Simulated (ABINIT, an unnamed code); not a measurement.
# Tb (P6_3/mmc): electron-phonon coupling, part 6 of 6

Wanted: the coupling constant λ of Tb (P6_3/mmc) at ambient pressure.

ABINIT 10.8.3; DFT PBE, scalar-relativistic, plane waves, PseudoDojo norm-conserving, 4f in core pseudopotentials.

So far, electron-phonon coupling constant: step 10 (coupling on the Fermi surface) 1.02; step 11 (integration Gaussian, broadening 0.005 Ha) 0.788; step 12 (integration Gaussian, broadening 0.01 Ha) 0.580. Also logarithmic mean frequency weighted by the coupling (K): step 10 101; step 11 97.8; step 12 98.4.

## Step 14: A second program

A second program on the same cell, potentials, cutoff and meshes tests the implementation of the phonon response, not its convergence. Its couplings are summed in its own way.

This step: DFT PBE, scalar-relativistic, plane waves, norm-conserving pseudopotentials, 4f in core (unnamed code).

Contents of input.yaml:

```yaml
crystal:
  lattice:
    - [3.6189579938, 0.0, 0.0]
    - [-1.8094789969, 3.1341095578, 0.0]
    - [0.0, 0.0, 5.6824671221]
  atoms:
    - { symbol: Tb, position: [0.3333333333, 0.6666666667, 0.25] }
    - { symbol: Tb, position: [0.6666666667, 0.3333333333, 0.75] }
kpoints:
  mp_grid: { grid: [12, 12, 6] }
hamiltonian:
  xc: pbe
  pseudopotentials:
    kind: nc
    paw: { Tb: "pseudopotentials/pbe/nc/lanthanide_3plus/Tb.nc.paw" }
    accuracy: standard
scf:
  occupations: { method: gaussian, width: 0.27211 }
output:
  eigenvalues: true
basis:
  ecutwfc: 571.439
phonons:
  method: dfpt
  qmesh: [3, 3, 2]
  temperatures: { t_max: 1000, t_step: 50 }
  qpath:
    path:
      - [[0.0, 0.0, 0.0], [0.5, 0.0, 0.0], [0.33333333, 0.33333333, 0.0], [0.0, 0.0, 0.0], [0.0, 0.0, 0.5], [0.5, 0.0, 0.5], [0.33333333, 0.33333333, 0.5], [0.0, 0.0, 0.5]]
      - [[0.5, 0.0, 0.5], [0.5, 0.0, 0.0]]
      - [[0.33333333, 0.33333333, 0.5], [0.33333333, 0.33333333, 0.0]]
    npoints: 10
  electrical_resistivity: { temperatures: [77, 300], mesh: [24, 24, 12] }
```

On the command line:

```
dft run input.yaml --threads 16 --pin off --max-ram 32768MiB --backend cpu --events-out ev --progress --plain --runs-dir out
```

Numbers of over 12 decimals in the logs are rounded to 6 here.

The log of the run:

```text
Warning: basis.ecutwfc = 571.439 eV is below the records' recommended 680.284656 eV, and the density's cutoff is lower with it unless basis.ecutrho_ratio is high enough to keep the records' density cutoff: compare with a run at a higher cutoff
Engine: dft, aarch64-unknown-linux-gnu
Pseudopotentials: kind: nc
Pseudopotential: Tb, nc, valence charge 11, recommended cutoff 680.284656 eV (normal), <dir>
Functional definition: PBE
  parameter kappa = 0.804
  parameter beta = 0.066725
  exchange = pbe_x(kappa = kappa, mu = beta*pi^2/3)
  correlation = pbe_c(beta = beta)
Crystal: 2 atoms, lattice volume = 64.452 Å³
Basis set: ecut = 571.439 eV, 1973 PW (Γ), exchange–correlation on 60×60×96 points (8 copies of the dense FFT grid, shifted against one another)
Bands: 15, of which v1, the nominal top of the filled ones, is band 11 counted from 1 (10 counted from 0)
Symmetry: 24 space group operations
k-points: 76 of 864
Non-local potential: Tb, projectors of the file, l = 0: 2, l = 1: 2, l = 2: 2, l = 3: 1
Initial density: superposition of atomic densities (chi_scale 0.1, normalization cell)
Initial wavefunctions: pseudopotential atomic-orbital guess
Functional: x = pbe(κ = 0.804, μ = 0.219515), c = pbe(β = 0.066725)
SCF iter   1: F=—  HF=-2320.948564 eV  |F-HF|=—  |Δ(HF+E_count)|=         —  Δρ=1.13e-2  dr2=1.18e-1  ethr=3.10e-3  ⟨swp⟩=4.9  Hψ=5046  notcnv=0
preconditioner: auto → Kerker (q_TF=auto, 2.281 Å⁻¹)  [metal: Δε(μ)=0.021 eV  Ē_g=2.731 eV  σ=0.272 eV  W_gap=0.04  n_scr=10 (ndim 8)  ℏωp=11.3 eV  f_vac=0.000  D(μ)=3.49/eV (n_scr^D=34)]
SCF iter   2: F=—  HF=-2320.931872 eV  |F-HF|=—  |Δ(HF+E_count)|=   1.67e-2  Δρ=7.33e-3  dr2=5.04e-2  ethr=5.36e-4  ⟨swp⟩=1.2  Hψ=1767  notcnv=0
SCF iter   3: F=—  HF=-2320.922596 eV  |F-HF|=—  |Δ(HF+E_count)|=   9.28e-3  Δρ=1.08e-3  dr2=5.60e-4  ethr=2.29e-4  ⟨swp⟩=2.6  Hψ=1894  notcnv=0
SCF iter   4: F=—  HF=-2320.922557 eV  |F-HF|=—  |Δ(HF+E_count)|=   3.87e-5  Δρ=8.95e-5  dr2=5.17e-6  ethr=2.55e-6  ⟨swp⟩=1.9  Hψ=1715  notcnv=0
SCF iter   5: F=—  HF=-2320.922556 eV  |F-HF|=—  |Δ(HF+E_count)|=   1.29e-6  Δρ=2.62e-5  dr2=4.24e-7  ethr=2.35e-8  ⟨swp⟩=2.7  Hψ=1994  notcnv=0
SCF iter   6: F=—  HF=-2320.922557 eV  |F-HF|=—  |Δ(HF+E_count)|=   7.06e-7  Δρ=3.69e-6  dr2=6.46e-9  ethr=1.93e-9  ⟨swp⟩=2.8  Hψ=1851  notcnv=0
SCF iter   7: F=—  HF=-2320.922557 eV  |F-HF|=—  |Δ(HF+E_count)|=  7.69e-10  Δρ=5.68e-7  dr2=1.35e-10  ethr=2.94e-11  ⟨swp⟩=2.2  Hψ=2026  notcnv=0
SCF iter   8: F=-2320.922557 eV  HF=-2320.922557 eV  |F-HF|=9.09e-13  |Δ(HF+E_count)|=  5.82e-11  Δρ=9.27e-8  dr2=5.18e-12  ethr=1.00e-12  ⟨swp⟩=7.2  Hψ=6278  notcnv=0
SCF 1 converged in 8 iterations: F = -2320.922557 eV  dr2 = 5.18e-12
NSCF: frozen V_eff on 76 k-points
NSCF: frozen V_eff on 172 k-points
DFPT response loops at q = (0, 0, 0) (fractional): preconditioner auto → Kerker (q_TF=auto, 2.281 Å⁻¹) (partly filled bands, converged f_vac=0.000); β = 1.00, the filter's whole step (`scf.mixing.beta` (0.50) is not read by the response loops under this deck's `scf.mixing.preconditioner`; to damp them name `kerker` or `kerker_dos`, under which they read `scf.mixing.beta`, and type it under 1.00, their step now; both keys bind the ground state too); Broyden in place of MSR1
NSCF: frozen V_eff on 344 k-points
DFPT response loops at q = (0, 0, -0.5) (fractional): mixed as the last ones told, above
NSCF: frozen V_eff on 624 k-points
DFPT response loops at q = (0, 0.333333, 0) (fractional): mixed as the last ones told, above
NSCF: frozen V_eff on 624 k-points
DFPT response loops at q = (0, 0.333333, -0.5) (fractional): mixed as the last ones told, above
NSCF: frozen V_eff on 624 k-points
DFPT response loops at q = (0.333333, 0.333333, 0) (fractional): mixed as the last ones told, above
NSCF: frozen V_eff on 624 k-points
DFPT response loops at q = (0.333333, 0.333333, -0.5) (fractional): mixed as the last ones told, above
SCF iter   1: F=—  HF=-2320.948564 eV  |F-HF|=—  |Δ(HF+E_count)|=         —  Δρ=1.13e-2  dr2=1.18e-1  ethr=3.10e-3  ⟨swp⟩=4.9  Hψ=5046  notcnv=0
SCF iter   2: F=—  HF=-2320.931872 eV  |F-HF|=—  |Δ(HF+E_count)|=   1.67e-2  Δρ=7.33e-3  dr2=5.04e-2  ethr=5.36e-4  ⟨swp⟩=1.2  Hψ=1767  notcnv=0
SCF iter   3: F=—  HF=-2320.922596 eV  |F-HF|=—  |Δ(HF+E_count)|=   9.28e-3  Δρ=1.08e-3  dr2=5.60e-4  ethr=2.29e-4  ⟨swp⟩=2.6  Hψ=1894  notcnv=0
SCF iter   4: F=—  HF=-2320.922557 eV  |F-HF|=—  |Δ(HF+E_count)|=   3.87e-5  Δρ=8.95e-5  dr2=5.17e-6  ethr=2.55e-6  ⟨swp⟩=1.9  Hψ=1715  notcnv=0
SCF iter   5: F=—  HF=-2320.922556 eV  |F-HF|=—  |Δ(HF+E_count)|=   1.29e-6  Δρ=2.62e-5  dr2=4.24e-7  ethr=2.35e-8  ⟨swp⟩=2.7  Hψ=1994  notcnv=0
SCF iter   6: F=—  HF=-2320.922557 eV  |F-HF|=—  |Δ(HF+E_count)|=   7.06e-7  Δρ=3.69e-6  dr2=6.46e-9  ethr=1.93e-9  ⟨swp⟩=2.8  Hψ=1851  notcnv=0
SCF iter   7: F=—  HF=-2320.922557 eV  |F-HF|=—  |Δ(HF+E_count)|=  7.69e-10  Δρ=5.68e-7  dr2=1.35e-10  ethr=2.94e-11  ⟨swp⟩=2.2  Hψ=2026  notcnv=0
SCF iter   8: F=-2320.922557 eV  HF=-2320.922557 eV  |F-HF|=9.09e-13  |Δ(HF+E_count)|=  5.87e-11  Δρ=9.24e-8  dr2=5.22e-12  ethr=1.00e-12  ⟨swp⟩=3.1  Hψ=3067  notcnv=0
SCF 2 converged in 8 iterations: F = -2320.922557 eV  dr2 = 5.22e-12
NSCF: frozen V_eff on 76 k-points
NSCF: frozen V_eff on 76 k-points
[...]
SCF converged after 8 iterations
Free energy (F): -2320.922557 eV
Harris-Foulkes:  -2320.922557 eV  (|F-HF|=9.09e-13)
Internal energy: -2320.792325 eV  (E = F + TS)
E sigma→0 (E₀):  -2320.857441 eV
Entropy (-TS):   -0.130232 eV (-65.116 meV/atom)
Fermi energy:    10.278922 eV
--- Per-component energies (eV) ---
  E_band       = -235.730415
  E_kinetic    = 560.674392
  E_local      = -1089.658530  (includes V_loc(G=0)·N_el)
  E_nonlocal   = 63.216959
  E_hartree    = 311.793103
  E_xc         = -585.833910
  E_vxc        = -393.549438  (∫ρ·V_xc dr)
  E_ewald      = -1580.984339
  E_smearing   = -0.130232  (= −TS)
  E_closure    = -0.000000  (closes the sum)
  Σ components = -2320.922557   (vs F -2320.922557, Δ=0.00e0)
--- Band table (eV; the first three rows and the last of 76) ---
  k-point 0: bands = [... 7 lower, -11.9388, 5.3656, 8.1569, 11.6454, 12.0260, 12.0260, 12.3620, 12.7203]
  k-point 1: bands = [... 7 lower, -11.9878, 5.5690, 8.0666, 11.3831, 11.9209, 11.9209, 12.1705, 12.5479]
  k-point 2: bands = [... 7 lower, -12.0091, 6.1364, 7.6703, 11.0830, 11.7051, 11.8367, 11.8367, 12.2076]
  k-point 75: bands = [... 7 lower, -12.0706, 9.7125, 9.7125, 9.9048, 9.9048, 10.8805, 10.8805, 13.1681]
--- Phonons (Γ-DFPT): 2 representative perturbations + reference (Σ response iterations 8) ---
  ASR residual: 2.424e-5 → 0.000e0 eV/Å²; symmetrization residual: 2.243e-14 eV/Å²
  ASR residual per site (eV/Å²): 2.42e-5 2.42e-5
  Γ frequencies (cm⁻¹): 0.00 0.00 0.00 61.21 61.21 103.82
--- Phonons (arbitrary-q DFPT): 6 irreducible q on the 3×3×2 mesh ---
  q = [0.0000, 0.0000, 0.0000] (star 1, of the zone-centre solve; hermiticity 3.38e-15, symmetrization 6.56e-15): -0.00 0.00 0.00 61.21 61.21 103.82
  q = [0.0000, 0.0000, -0.5000] (star 1, 2 solved perturbations in 248 linear systems a pass and spin channel, the states on 172 of 864 k-point pairs; hermiticity 3.91e-13, symmetrization 1.85e-13): 45.14 45.14 45.14 45.14 81.51 81.51
  q = [0.0000, 0.3333, 0.0000] (star 6, 3 solved perturbations on 312 of 864 k-point pairs; hermiticity 1.03e-8, symmetrization 9.93e-14): 48.25 51.44 83.57 85.90 91.11 102.06
  q = [0.0000, 0.3333, -0.5000] (star 6, 3 solved perturbations on 312 of 864 k-point pairs; hermiticity 9.58e-9, symmetrization 1.29e-13): 64.40 64.40 67.56 67.56 99.00 99.00
  q = [0.3333, 0.3333, 0.0000] (star 2, 2 solved perturbations in 436 linear systems a pass and spin channel, the states on 312 of 864 k-point pairs; hermiticity 6.47e-10, symmetrization 6.47e-10): 75.94 75.94 76.79 76.79 92.26 100.95
  q = [0.3333, 0.3333, -0.5000] (star 2, 2 solved perturbations in 436 linear systems a pass and spin channel, the states on 312 of 864 k-point pairs; hermiticity 6.10e-9, symmetrization 1.44e-12): 46.07 46.07 95.80 95.80 100.12 100.12
  sum rule: each row above includes the acoustic sum rule's correction from the zone centre's row sums; it moved no ω² by more than (0.20 cm⁻¹)²
  mesh force constants: q→R imaginary residual 0.00e0; ASR residual 2.424e-5 → 0.000e0 eV/Å²; symmetrization residual 6.217e-15 eV/Å²
  interpolated dispersion: 93 rows × 6 modes
  density of states and harmonic sums: on the 21×21×12 q-mesh, interpolated from the force constants of a 3×3×2 supercell (no non-analytic term)
  largest difference from the sums on the solved wave vectors: F 4.69e-2 eV, S 6.12e-5 and C_V 1.43e-5 eV/K
  zero-point energy: 0.028065 eV/cell   skipped modes (ω ≤ 0): 3   left out of the sums: 9.45e-5 of the cell's modes: C_V's classical limit lies that fraction below 3 k_B per atom; for a crystal, a wire or a layer, F and S can be off by more, and a phonons.interpolated_qmesh denser along its periods is the remedy for the sampling
--- Electrical resistivity: potentials and phonons of a 3×3×2 supercell ---
  scattering by harmonic phonons alone, with no dipole-dipole term; scattering by other electrons, impurities, surfaces and spin disorder is left out, and so is spin–orbit coupling
  the resistivity is that of a variational response, whose dependence on the energy is improved iteratively
  at the Fermi level of each mesh (of a tensor a third of its trace):
           mesh   spin    states/(eV spin)  plasma energy (eV)         λ      λ_tr    ħω_log (meV)
       24×24×12                     1.8588              4.3672    0.7852    0.8416           8.140
        12×12×6                     1.9393              4.3801    0.8156    0.8639           8.223
          6×6×3                     1.5715              3.7437    0.6541    0.7275           8.320
  resistivity on the deck's mesh, µΩ·cm:
     T (K)       trace/3  mesh converged            xx            yy            zz    lowest order   relaxation time
     77.00      1.2526e1              no      1.4912e1      1.4912e1      7.7526e0        1.2988e1          1.2222e1
    300.00      5.7101e1              no      6.7951e1      6.7951e1      3.5401e1        5.8962e1          5.5665e1
  mean free path at 77 K (of a tensor a third of its trace): 9.37 nm by what each carries, 8.46 by the Fermi surface alone
  Hall coefficient in a weak field at 77 K (a third of the trace): -1.212e-10 m³/C (as a tensor it moves by 14.7 % between the two finest meshes); by each state's relaxation time: -1.216e-10 m³/C; by a constant relaxation time: -1.065e-10 m³/C
  mean free path at 300 K (of a tensor a third of its trace): 2.05 nm by what each carries, 1.86 by the Fermi surface alone
  Hall coefficient in a weak field at 300 K (a third of the trace): -1.178e-10 m³/C (as a tensor it moves by 13.4 % between the two finest meshes); by each state's relaxation time: -1.188e-10 m³/C; by a constant relaxation time: -1.055e-10 m³/C
  the resistivity times a path that all electrons share, by the Fermi surface of the deck's mesh alone (a third of the trace): 1.071e-15 Ω·m²
  not converged in the mesh (λ; λ_tr; the resistivity at 77 K by 5.57 %; the resistivity at 300 K by 5.18 %): between neighbouring meshes, the two finest first, λ moves by 3.87 % and 19.80 %, λ_tr by 2.91 % and 16.43 % and the resistivity by up to 5.57 % and 19.70 %; an estimate, no bound, puts it up to 7.5e-7 % above the Boltzmann equation's exact value after up to 3 iterations (at most 30 are made, fewer where the estimate is under 1.0e-6 % of each spin channel's own resistivity)
  vibrations of 18 cells: unjudged by the run; compare a larger repeat
  the changes of the potential over all sites missed a rigid shift's by 0.00 % (the site terms' by 0.00 %)
  at the force constants' own smearing the fine mesh and the k-points of their solves give squared frequencies that differ by 0.7 % of the larger at the most, at (0, 0.3333, 0)
```

Wall time 1.8 min (16 threads of Arm Neoverse V2, shared host); peak memory 2.6 GiB; 27 min of CPU time.

Numbers from this step:

- sum-rule residual before enforcement: 2.42e-5 eV/Å²
- mean frequency: 75.5 cm⁻¹
- Debye temperature (second moment): 145 K
- logarithmic mean frequency: 72.3 cm⁻¹
- electron-phonon coupling constant: 0.7852
- logarithmic mean frequency weighted by the coupling: 94.5 K
- lowest optical zone-centre mode: 61.21 cm⁻¹
- lowest mode on the q mesh (acoustic ones at the zone centre apart): 45.14 cm⁻¹
- zero-point energy per atom: 14.03 meV
- vibrational entropy at 300 K: 51.50 J/(mol atoms K)

The alpha^2 F has structure finer than the step of the table below, so its rows give means over 0.5 meV, whole bins alone (the curve runs from 0.025 to 13.0 meV). Peaks (meV: height): 6.49: 0.633, 9.59: 0.508, 11.88: 0.711, 12.54: 1.01.

Table of alpha^2 F by phonon energy; means over each step:

phonon energy (meV), alpha^2 F and a bar:
```
      0.5       0.00 
      1.0       0.00 
      1.5       0.00 
      2.0       0.00 
      2.5       0.01 
      3.0       0.01 
      3.5       0.02 #
      4.0       0.03 #
      4.5       0.04 ##
      5.0       0.06 ##
      5.5       0.10 ####
      6.0       0.35 ##############
      6.5       0.62 #########################
      7.0       0.54 #####################
      7.5       0.50 ####################
      8.0       0.40 ################
      8.5       0.32 #############
      9.0       0.38 ###############
      9.5       0.45 ##################
     10.0       0.37 ##############
     10.5       0.35 ##############
     11.0       0.34 ##############
     11.5       0.35 ##############
     12.0       0.53 #####################
     12.5       0.76 ##############################
```

## Step 15: Side by side: ABINIT PseudoDojo and the unnamed code, PseudoDojo

Numbers from this step:

* root-mean-square difference: 0.05 cm⁻¹
* largest difference: 0.08 cm⁻¹
* root-mean-square difference on the path: 0 cm⁻¹
* largest difference on the path: 0.1 cm⁻¹

The two runs side by side. Further quantities:

```csv
quantity,ABINIT PseudoDojo,"unnamed code, PseudoDojo"
λ,1.02,0.785
ω_log (K),101,94.5
```

The interpolated bands of the two lie on top of each other.

At the solved wavevectors the largest difference (acoustic modes at Γ apart) is 0.08 % of the highest mode; λ differs by 30 %.

## Step 16: Summary of results

```json
{"space group after relaxation": "P6_3/mmc", "volume per atom": "32.2 Å³", "highest optical zone-centre mode (no LO-TO term)": "103.8 cm⁻¹", "lowest optical zone-centre mode": "61.3 cm⁻¹", "q mesh": "3×3×2", "lowest mode on the q mesh (acoustic ones at the zone centre apart)": "45.2 cm⁻¹", "zero-point energy per atom": "14.0 meV", "heat capacity at 300 K": "24.7 J/(mol atoms K)", "vibrational entropy at 300 K": "51.5 J/(mol atoms K)", "electron-phonon coupling constant": "1.02", "logarithmic mean frequency weighted by the coupling": "101 K", "density of states at the Fermi level": "3.84 states/eV/cell", "imaginary modes on the q mesh": "none", "largest difference from the unnamed code, PseudoDojo": "0.08 cm⁻¹"}
```

What this shows: These meshes don't fix the electron-phonon coupling of Tb (P6_3/mmc): λ on the q mesh runs from 0.58 to 1.0 with the way of summing. Tb (P6_3/mmc) is dynamically stable on the 3×3×2 mesh; its spectrum reaches 108 cm⁻¹. At the PBE level the optical modes of Tb (P6_3/mmc) at the zone centre run from 61 to 104 cm⁻¹. Along axes with an odd number of divisions the mesh misses the zone-boundary points at one half, where instabilities often lie; those are only interpolated. The base run prints -0.62 GPa, mostly the error of a finite basis; the relaxation, with a smoothed and higher cutoff, had brought the cell to rest. λ is 1.0 by tetrahedra on the dense mesh and 0.79 by the unnamed code's sums without a broadening; neither is converged in the meshes. ABINIT PseudoDojo and the unnamed code, PseudoDojo agree to 0.08 cm⁻¹ (0.08 % of the highest mode compared) on all solved modes but the acoustic ones at Γ. These are harmonic frequencies at zero temperature: anharmonic shifts and linewidths and thermal expansion are left out. Spin-orbit coupling is left out, which can matter for the heavy elements here. In a metal the frequencies hang on the k mesh and the smearing, most of all near Kohn anomalies. The 4f electrons are frozen in the core as for a trivalent ion, so their moments and any magnetic order are left out. The unnamed code warns that the cutoff lies 16 % under the one recommended for these files; agreement at one cutoff is not convergence.

[Host names and launcher messages were left out of these logs when they were recorded.]

[Logs are printed without paths, hosts, clocks, repeated set-up lines and the standing remarks that a program may print on its own settings, such as how far it seeks lower states.]

[Hosts, paths, dates, database ids (printed as entryN), source tags and the programs' standing remarks are cut or masked in the printed files.]
